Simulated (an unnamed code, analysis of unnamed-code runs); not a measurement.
## B2O3 (Cmc2_1), nudged elastic band: V_O hop (2.4 Å) (q = +2)

How high is the barrier when O changes place in B2O3 (Cmc2_1)? The case: V_O hop (2.4 Å), charge +2, in a cell of 80 host atoms with 1 O taken out.

Program: the unnamed code. Level of theory: plane-wave PAW DFT, PBEsol; nudged elastic band between two relaxed defect structures at fixed charge in a uniform background. Results are calculated unless marked as measured.

### Step 1. The structure

The cell holds 79 atoms: 32 B and 47 O. Its edges and angles: a = 9.090 Å, b = 9.090 Å, c = 8.269 Å, α = 90.0°, β = 90.0°, γ = 61.2°. It derives from B2O3 (space group Cmc2_1). Nearest the centre at fractional (0.726, 0.419, 0.480): B72 at 0.83 Å, O49 at 1.19 Å, O67 at 2.09 Å, O79 at 2.13 Å, B44 at 2.20 Å, B52 at 2.25 Å, O69 at 2.43 Å, B12 at 2.56 Å. The cell carries charge +2.

The cell's shortest repeat is 8.3 Å.

### Step 2. Relaxation of the start point, charge +2

A barrier is counted from a minimum, so both ends are relaxed first. Small random displacements break the symmetry of the ideal sites, so that the defect can distort if it gains by it. The charge of +2 is set by the electron count, and a uniform background keeps the cell neutral.

Input file qp2_c80k1s.start/input.yaml:

```yaml
crystal:
  lattice:
    - [7.82613652, -4.62425029, 0.0]
    - [7.82613652, 4.62425029, 0.0]
    - [0.0, 0.0, 8.26881044]
  atoms:
    - { symbol: B, position: [0.00316275, 0.16197423, 0.2838455] }
    - { symbol: B, position: [0.49683725, 0.33802577, 0.0338455] }
    - { symbol: B, position: [0.16197423, 0.00316275, 0.0338455] }
    - { symbol: B, position: [0.33802577, 0.49683725, 0.2838455] }
    - { symbol: O, position: [0.37759302, 0.12240698, 0.25000543] }
    - { symbol: O, position: [0.12240698, 0.37759302, 5.43e-06] }
    - { symbol: O, position: [0.4604434, 0.33015121, 0.20930228] }
    - { symbol: O, position: [0.0395566, 0.16984879, 0.45930228] }
    - { symbol: O, position: [0.33015121, 0.4604434, 0.45930228] }
    - { symbol: O, position: [0.16984879, 0.0395566, 0.20930228] }
    - { symbol: B, position: [0.00316275, 0.16197423, 0.7838455] }
    - { symbol: B, position: [0.49683725, 0.33802577, 0.5338455] }
    - { symbol: B, position: [0.16197423, 0.00316275, 0.5338455] }
    - { symbol: B, position: [0.33802577, 0.49683725, 0.7838455] }
    - { symbol: O, position: [0.37759302, 0.12240698, 0.75000543] }
    - { symbol: O, position: [0.12240698, 0.37759302, 0.50000543] }
    - { symbol: O, position: [0.4604434, 0.33015121, 0.70930228] }
    - { symbol: O, position: [0.0395566, 0.16984879, 0.95930228] }
    - { symbol: O, position: [0.33015121, 0.4604434, 0.95930228] }
    - { symbol: O, position: [0.16984879, 0.0395566, 0.70930228] }
    - { symbol: B, position: [0.00316275, 0.66197423, 0.2838455] }
    - { symbol: B, position: [0.49683725, 0.83802577, 0.0338455] }
    - { symbol: B, position: [0.16197423, 0.50316275, 0.0338455] }
    - { symbol: B, position: [0.33802577, 0.99683725, 0.2838455] }
    - { symbol: O, position: [0.37759302, 0.62240698, 0.25000543] }
    - { symbol: O, position: [0.12240698, 0.87759302, 5.43e-06] }
    - { symbol: O, position: [0.4604434, 0.83015121, 0.20930228] }
    - { symbol: O, position: [0.0395566, 0.66984879, 0.45930228] }
    - { symbol: O, position: [0.33015121, 0.9604434, 0.45930228] }
    - { symbol: O, position: [0.16984879, 0.5395566, 0.20930228] }
    - { symbol: B, position: [0.00316275, 0.66197423, 0.7838455] }
    - { symbol: B, position: [0.49683725, 0.83802577, 0.5338455] }
    - { symbol: B, position: [0.16197423, 0.50316275, 0.5338455] }
    - { symbol: B, position: [0.33802577, 0.99683725, 0.7838455] }
    - { symbol: O, position: [0.37759302, 0.62240698, 0.75000543] }
    - { symbol: O, position: [0.12240698, 0.87759302, 0.50000543] }
    - { symbol: O, position: [0.4604434, 0.83015121, 0.70930228] }
    - { symbol: O, position: [0.0395566, 0.66984879, 0.95930228] }
    - { symbol: O, position: [0.33015121, 0.9604434, 0.95930228] }
    - { symbol: O, position: [0.16984879, 0.5395566, 0.70930228] }
    - { symbol: B, position: [0.50316275, 0.16197423, 0.2838455] }
    - { symbol: B, position: [0.99683725, 0.33802577, 0.0338455] }
    - { symbol: B, position: [0.66197423, 0.00316275, 0.0338455] }
    - { symbol: B, position: [0.83802577, 0.49683725, 0.2838455] }
    - { symbol: O, position: [0.87759302, 0.12240698, 0.25000543] }
    - { symbol: O, position: [0.62240698, 0.37759302, 5.43e-06] }
    - { symbol: O, position: [0.9604434, 0.33015121, 0.20930228] }
    - { symbol: O, position: [0.5395566, 0.16984879, 0.45930228] }
    - { symbol: O, position: [0.83015121, 0.4604434, 0.45930228] }
    - { symbol: O, position: [0.66984879, 0.0395566, 0.20930228] }
    - { symbol: B, position: [0.50316275, 0.16197423, 0.7838455] }
    - { symbol: B, position: [0.99683725, 0.33802577, 0.5338455] }
    - { symbol: B, position: [0.66197423, 0.00316275, 0.5338455] }
    - { symbol: B, position: [0.83802577, 0.49683725, 0.7838455] }
    - { symbol: O, position: [0.87759302, 0.12240698, 0.75000543] }
    - { symbol: O, position: [0.9604434, 0.33015121, 0.70930228] }
    - { symbol: O, position: [0.5395566, 0.16984879, 0.95930228] }
    - { symbol: O, position: [0.83015121, 0.4604434, 0.95930228] }
    - { symbol: O, position: [0.66984879, 0.0395566, 0.70930228] }
    - { symbol: B, position: [0.50316275, 0.66197423, 0.2838455] }
    - { symbol: B, position: [0.99683725, 0.83802577, 0.0338455] }
    - { symbol: B, position: [0.66197423, 0.50316275, 0.0338455] }
    - { symbol: B, position: [0.83802577, 0.99683725, 0.2838455] }
    - { symbol: O, position: [0.87759302, 0.62240698, 0.25000543] }
    - { symbol: O, position: [0.62240698, 0.87759302, 5.43e-06] }
    - { symbol: O, position: [0.9604434, 0.83015121, 0.20930228] }
    - { symbol: O, position: [0.5395566, 0.66984879, 0.45930228] }
    - { symbol: O, position: [0.83015121, 0.9604434, 0.45930228] }
    - { symbol: O, position: [0.66984879, 0.5395566, 0.20930228] }
    - { symbol: B, position: [0.50316275, 0.66197423, 0.7838455] }
    - { symbol: B, position: [0.99683725, 0.83802577, 0.5338455] }
    - { symbol: B, position: [0.66197423, 0.50316275, 0.5338455] }
    - { symbol: B, position: [0.83802577, 0.99683725, 0.7838455] }
    - { symbol: O, position: [0.87759302, 0.62240698, 0.75000543] }
    - { symbol: O, position: [0.62240698, 0.87759302, 0.50000543] }
    - { symbol: O, position: [0.9604434, 0.83015121, 0.70930228] }
    - { symbol: O, position: [0.5395566, 0.66984879, 0.95930228] }
    - { symbol: O, position: [0.83015121, 0.9604434, 0.95930228] }
    - { symbol: O, position: [0.66984879, 0.5395566, 0.70930228] }
total_charge: 2
basis:
  ecutwfc: 420
  xc_grid: 2
hamiltonian:
  xc: pbesol
kpoints:
  mp_grid: { grid: [1, 1, 1], shift: [0.25, 0.25, 0.25] }
scf:
  occupations: { method: fixed }
  max_iter: 150
output:
  forces: true
relax:
  f_tol: 0.02
  max_steps: 70
  random_displacement: { amplitude: 0.03, seed: 1369 }
```

Run with:

```sh
$ dft run input.yaml --threads 4 --pin off --max-ram 14131MiB --backend cpu --events-out ev --progress --plain --runs-dir out
```

Numbers of over 12 decimals in the logs are rounded to 6 here.

Output:

```text
[... repeated set-up lines and file paths are left out, and long positions are rounded to six places ...]
The last accepted step is kept in <dir> (removed where the run ends without a failure and the disk answers)
Engine: dft, aarch64-unknown-linux-gnu
Pseudopotentials: kind: paw
Pseudopotential: B, paw, valence charge 3, recommended cutoff 420 eV (normal), B.paw
Pseudopotential: O, paw, valence charge 6, recommended cutoff 420 eV (normal), O.paw
Functional definition: PBEsol
  exchange = pbesol_x
  correlation = pbesol_c
Crystal: 79 atoms, lattice volume = 598.497 Å³
Basis set: ecut = 420 eV, 11727 PW (Γ), exchange–correlation on 128×128×120 points (8 copies of the dense FFT grid, shifted against one another)
Bands: 267, of which v1, the nominal top of the filled ones, is band 188 counted from 1 (187 counted from 0)
Symmetry: 1 space group operations
k-points: 1
Non-local potential: B, projectors of the file, l = 0: 2, l = 1: 2, l = 2: 1
Non-local potential: O, projectors of the file, l = 0: 2, l = 1: 2, l = 2: 1
PAW form: soft (Blöchl's): semilocal exchange-correlation on the pseudo side does not see the compensation charge
PAW frozen core: B, regenerated for the run's functional, and the local potential with it (the file was generated under x = pbe(κ = 0.804, μ = 0.219515), c = pbe(β = 0.066725))
PAW frozen core: O, regenerated for the run's functional, and the local potential with it (the file was generated under x = pbe(κ = 0.804, μ = 0.219515), c = pbe(β = 0.066725))
PAW one-centre angular grid: B, 110 points (default); XC on 64 Gauss nodes
PAW one-centre angular grid: O, 110 points (default); XC on 64 Gauss nodes
Initial density: superposition of atomic densities (neutral atoms scaled as one to the charged cell's electrons: chi_scale 0, normalization atom), corrected by the library's trained network
Initial wavefunctions: pseudopotential atomic-orbital guess
Functional: x = pbesol(κ = 0.804, μ = 0.123457), c = pbesol(β = 0.046)
SCF iter   1: F=—  HF=-31328.168871 eV  |F-HF|=—  |Δ(HF+E_count)|=         —  Δρ=1.54e-2  dr2=4.98e0  ethr=1.77e-3  ⟨swp⟩=5.0  Hψ=869  notcnv=0  defer=77
preconditioner: auto → Resta (q_TF=auto, 2.525 Å⁻¹)  ε∞=3.3  [insulator: Δε(μ)=1.585 eV  Ē_g=19.211 eV  n_scr=158 (ndim 8)  ℏωp=29.4 eV  f_vac=0.044  ε∞_Penn≈3.3]
SCF iter   2: F=—  HF=-31326.977432 eV  |F-HF|=—  |Δ(HF+E_count)|=    1.19e0  Δρ=6.82e-3  dr2=4.36e-1  ethr=1.33e-3  ⟨swp⟩=3.0  Hψ=279  notcnv=0  defer=77
SCF iter   3: F=—  HF=-31327.048904 eV  |F-HF|=—  |Δ(HF+E_count)|=   7.15e-2  Δρ=2.84e-2  dr2=1.12e1  ethr=1.16e-4  ⟨swp⟩=3.0  Hψ=340  notcnv=0  defer=53
automatic band count: iteration 3 solves 243 bands in place of 267: the levels show a gap, and the empty bands left out lie too high to hold charge; the band table lists the bands solved (type scf.n_extra_bands for more)
SCF iter   4: F=—  HF=-31327.006188 eV  |F-HF|=—  |Δ(HF+E_count)|=   4.27e-2  Δρ=7.13e-3  dr2=6.16e-1  ethr=1.16e-4  ⟨swp⟩=5.0  Hψ=510  notcnv=0  defer=77
automatic band count: iteration 4 solves 267 bands in place of 243: the levels no longer show a gap clear of their residuals, so the SCF keeps every band
SCF iter   5: F=—  HF=-31326.950907 eV  |F-HF|=—  |Δ(HF+E_count)|=   5.53e-2  Δρ=4.94e-3  dr2=2.97e-1  ethr=1.16e-4  ⟨swp⟩=2.0  Hψ=277  notcnv=0  defer=77
SCF iter   6: F=—  HF=-31326.944218 eV  |F-HF|=—  |Δ(HF+E_count)|=   6.69e-3  Δρ=4.55e-3  dr2=3.11e-1  ethr=7.90e-5  ⟨swp⟩=2.0  Hψ=194  notcnv=0  defer=77
SCF iter   7: F=—  HF=-31326.927087 eV  |F-HF|=—  |Δ(HF+E_count)|=   1.71e-2  Δρ=3.72e-3  dr2=1.89e-1  ethr=7.90e-5  ⟨swp⟩=1.0  Hψ=192  notcnv=0  defer=77
SCF iter   8: F=—  HF=-31326.906677 eV  |F-HF|=—  |Δ(HF+E_count)|=   2.04e-2  Δρ=2.57e-3  dr2=8.62e-2  ethr=5.03e-5  ⟨swp⟩=1.0  Hψ=192  notcnv=0  defer=77
SCF iter   9: F=—  HF=-31326.893167 eV  |F-HF|=—  |Δ(HF+E_count)|=   1.35e-2  Δρ=1.17e-3  dr2=2.23e-2  ethr=2.29e-5  ⟨swp⟩=2.0  Hψ=336  notcnv=0  defer=77
SCF iter  10: F=—  HF=-31326.892718 eV  |F-HF|=—  |Δ(HF+E_count)|=   4.48e-4  Δρ=1.03e-3  dr2=1.23e-2  ethr=5.93e-6  ⟨swp⟩=1.0  Hψ=192  notcnv=0  defer=77
SCF iter  11: F=—  HF=-31326.890871 eV  |F-HF|=—  |Δ(HF+E_count)|=   1.85e-3  Δρ=3.60e-4  dr2=1.26e-3  ethr=3.26e-6  ⟨swp⟩=2.0  Hψ=335  notcnv=0  defer=77
SCF iter  12: F=—  HF=-31326.891305 eV  |F-HF|=—  |Δ(HF+E_count)|=   4.34e-4  Δρ=1.30e-4  dr2=1.71e-4  ethr=3.35e-7  ⟨swp⟩=1.0  Hψ=275  notcnv=0  defer=75
SCF iter  13: F=-31326.891286 eV  HF=-31326.891291 eV  |F-HF|=4.68e-6  |Δ(HF+E_count)|=   1.42e-5  Δρ=3.32e-5  dr2=8.04e-6  ethr=2.66e-9  ⟨swp⟩=2.0  Hψ=797  notcnv=0
SCF 1 converged in 13 iterations: F = -31326.891286 eV  dr2 = 8.04e-6
  greatest PAW one-centre occupation: 0.863 electrons in one spin orbital (limit 2), on the O atom at site 24 (counted from 0), in its partial waves of l = 0
relax step   1: F+E_penalty+E_count = -31326.89128615 eV  Δ(F+E_penalty+E_count) = +0.000e0 eV  max|allowed force component| = 4.778e0 eV/Å  Δτ_max = 0.0000 Å  (13 SCF iters, dr2 threshold 1.00e-5 eV, accepted)
[... the SCF cycles and remarks between the steps are left out from here to the last step ...]
relax step   2: F+E_penalty+E_count = -31329.59765582 eV  Δ(F+E_penalty+E_count) = -2.706e0 eV  max|allowed force component| = 4.782e0 eV/Å  Δτ_max = 0.1891 Å  (6 SCF iters, dr2 threshold 1.00e-4 eV, accepted)
relax step   3: F+E_penalty+E_count = -31332.05170183 eV  Δ(F+E_penalty+E_count) = -2.454e0 eV  max|allowed force component| = 1.914e0 eV/Å  Δτ_max = 0.1951 Å  (6 SCF iters, dr2 threshold 1.00e-4 eV, accepted)
relax step   4: F+E_penalty+E_count = -31332.44390030 eV  Δ(F+E_penalty+E_count) = -3.922e-1 eV  max|allowed force component| = 5.351e-1 eV/Å  Δτ_max = 0.1266 Å  (6 SCF iters, dr2 threshold 1.00e-4 eV, accepted)
relax step   5: F+E_penalty+E_count = -31332.48100402 eV  Δ(F+E_penalty+E_count) = -3.710e-2 eV  max|allowed force component| = 2.143e-1 eV/Å  Δτ_max = 0.0530 Å  (5 SCF iters, dr2 threshold 2.24e-5 eV, accepted)
relax step   6: F+E_penalty+E_count = -31332.49171578 eV  Δ(F+E_penalty+E_count) = -1.071e-2 eV  max|allowed force component| = 4.510e-2 eV/Å  Δτ_max = 0.0146 Å  (5 SCF iters, dr2 threshold 3.59e-6 eV, accepted)
SCF iter   1: F=—  HF=-31332.491735 eV  |F-HF|=—  |Δ(HF+E_count)|=         —  Δρ=3.22e-4  dr2=3.05e-4  ethr=1.12e-6  ⟨swp⟩=3.0  Hψ=450  notcnv=0  defer=53
automatic band count: iteration 1 solves 243 bands in place of 267: the levels show a gap, and the empty bands left out lie too high to hold charge; the band table lists the bands solved (type scf.n_extra_bands for more)
SCF iter   2: F=—  HF=-31332.491660 eV  |F-HF|=—  |Δ(HF+E_count)|=   7.50e-5  Δρ=1.66e-4  dr2=8.04e-5  ethr=8.11e-8  ⟨swp⟩=2.0  Hψ=391  notcnv=0  defer=53
SCF iter   3: F=—  HF=-31332.492179 eV  |F-HF|=—  |Δ(HF+E_count)|=   5.19e-4  Δρ=3.44e-5  dr2=5.10e-6  ethr=2.14e-8  ⟨swp⟩=2.0  Hψ=333  notcnv=0  defer=51
SCF iter   4: F=—  HF=-31332.492178 eV  |F-HF|=—  |Δ(HF+E_count)|=   9.06e-7  Δρ=1.07e-5  dr2=6.22e-7  ethr=1.36e-9  ⟨swp⟩=2.0  Hψ=380  notcnv=0  defer=51
SCF iter   5: F=-31332.492178 eV  HF=-31332.492178 eV  |F-HF|=1.28e-8  |Δ(HF+E_count)|=   7.02e-8  Δρ=2.96e-6  dr2=6.26e-8  ethr=2.66e-11  ⟨swp⟩=4.0  Hψ=753  notcnv=0
SCF 7 converged in 5 iterations: F = -31332.492178 eV  dr2 = 6.26e-8
relax step   7: F+E_penalty+E_count = -31332.49217841 eV  Δ(F+E_penalty+E_count) = -4.626e-4 eV  max|allowed force component| = 9.565e-3 eV/Å  Δτ_max = 0.0026 Å  (5 SCF iters, accepted)
SCF converged after 5 iterations
Free energy (F): -31332.492178 eV
Harris-Foulkes:  -31332.492178 eV  (|F-HF|=1.28e-8)
Internal energy: -31332.492178 eV  (E = F + TS)
E sigma→0 (E₀):  -31332.492178 eV
Fermi energy:    5.649656 eV
--- Per-component energies (eV) ---
  E_band       = -968.171770
  E_kinetic    = 9881.431842
  E_local      = -19767.509292  (includes V_loc(G=0)·N_el)
  E_nonlocal   = 2637.959683
  E_hartree    = 6839.192410
  E_xc         = -4418.173223
  E_vxc        = -5577.033438  (∫ρ·V_xc dr)
  E_paw        = -9623.577159  (= ΣΔE_a)
  E_vpaw       = -1821.527493  (= ΣTr[D̂ρ^β])
  E_aug_tail   = 0.120817  (compensation charges beyond the density's cutoff)
  E_ewald      = -16884.066537
  E_core_change = 2.129282  (= ΣΔE_core)
  E_smearing   = -0.000000  (= −TS)
  E_closure    = 0.000000  (closes the sum)
  E_deformation_potential = 30.084076  (in the stress; not in F)
  Σ components = -31332.492178   (vs F -31332.492178, Δ=0.00e0)
--- Forces (eV/Å), atoms counted from 1 ---
  atom   1  B     -0.00282950    -0.00074941     0.00105067
  atom   2  B     -0.00201149     0.00040923     0.00400320
  [... 5 atoms left out ...]
  atom   8  O      0.00157579     0.00077045    -0.00033600
  [... 3 atoms left out ...]
  atom  12  B      0.00066605    -0.00501523    -0.00777225
  [... 31 atoms left out ...]
  atom  44  B      0.00049996    -0.00229036    -0.00010050
  [... 4 atoms left out ...]
  atom  49  O     -0.00113481     0.00408464     0.00312999
  [... 2 atoms left out ...]
  atom  52  B      0.00096026    -0.00133545    -0.00173836
  [... 3 atoms left out ...]
  atom  56  O      0.00056504     0.00096862    -0.00202593
  [... 10 atoms left out ...]
  atom  67  O     -0.00051955    -0.00166177     0.00551177
  [... 1 atom left out ...]
  atom  69  O      0.00034643    -0.00055462    -0.00202672
  [... 2 atoms left out ...]
  atom  72  B      0.00048338    -0.00453749    -0.00593843
  [... 6 atoms left out ...]
  atom  79  O      0.00011125     0.00269307     0.00129627
  max |Σ_I F_I| component: 8.52e-5 eV/Å
--- Relaxed structure (7 steps of the walk, 7 accepted, 0 SCFs on fresh bases) ---
  F+E_penalty+E_count = -31332.49217841 eV   max|allowed force component| = 9.565e-3 eV/Å
  atoms:
    - { symbol: B, position: [0.003684, 0.160873, 0.284220] }
    - { symbol: B, position: [0.498165, 0.337461, 0.029639] }
    [... 5 atoms left out ...]
    - { symbol: O, position: [0.040240, 0.169988, 0.460976] }
    [... 3 atoms left out ...]
    - { symbol: B, position: [0.447431, 0.316079, 0.539294] }
    [... 31 atoms left out ...]
    - { symbol: B, position: [0.839891, 0.495299, 0.275250] }
    [... 4 atoms left out ...]
    - { symbol: O, position: [0.828701, 0.455584, 0.456330] }
    [... 2 atoms left out ...]
    - { symbol: B, position: [1.003710, 0.330969, 0.537988] }
    [... 3 atoms left out ...]
    - { symbol: O, position: [0.963974, 0.328722, 0.710923] }
    [... 10 atoms left out ...]
    - { symbol: O, position: [0.542340, 0.669493, 0.459498] }
    [... 1 atom left out ...]
    - { symbol: O, position: [0.669978, 0.536895, 0.206454] }
    [... 2 atoms left out ...]
    - { symbol: B, position: [0.683655, 0.552255, 0.539284] }
    [... 6 atoms left out ...]
    - { symbol: O, position: [0.674179, 0.542168, 0.704348] }
```

Run time: 40 s. Hardware: 4 threads of Arm Neoverse V1, shared host; peak memory 1 GiB; 2.5 min of CPU time.

Relaxation path:

```tsv
step	energy less that of the first step (eV)	largest force component (eV/Å)
1	0.0000	4.7778
2	-2.7064	4.7818
3	-5.1604	1.9141
4	-5.5526	0.5351
5	-5.5897	0.2143
6	-5.6004	0.0451
7	-5.6009	0.0096
```

The atoms that moved most (Å, from the sites as typed, ahead of the random displacement, the mean shift of all atoms taken out):

```tsv
atom	dx	dy	dz	length
B12	-0.556	0.128	0.046	0.573
B72	0.556	0.128	0.046	0.572
B33	-0.019	0.091	0.025	0.096
B32	0.019	0.091	0.025	0.096
B54	0.048	-0.055	0.037	0.082
B51	-0.048	-0.055	0.036	0.082
B52	0.001	-0.063	0.035	0.072
B53	-0.001	-0.063	0.035	0.072
```

Neighbours of O49 at the end:

```tsv
atom	distance (Å)
B72	1.365
B44	1.555
B52	1.591
O8	2.371
O47	2.372
O67	2.382
O79	2.394
O69	2.422
O16	2.428
O56	2.430
O64	2.451
```

This step gave:

* free energy: -31332.4922 eV
* r.m.s. move of the farther half of the atoms: 0.02996 Å
* largest move from the ideal geometry of this structure, a common shift of the far atoms taken out: 0.5769 Å

The relaxation gained 5.601 eV and ended with a largest force component of 0.0096 eV/Å.

(Part 1 of 3 ends here.)

[Logs are printed without paths, hosts, clocks, repeated set-up lines and the standing remarks that a program may print on its own settings, such as how far it seeks lower states.]

[Hosts, paths, dates, database ids (printed as entryN), source tags and the programs' standing remarks are cut or masked in the printed files.]
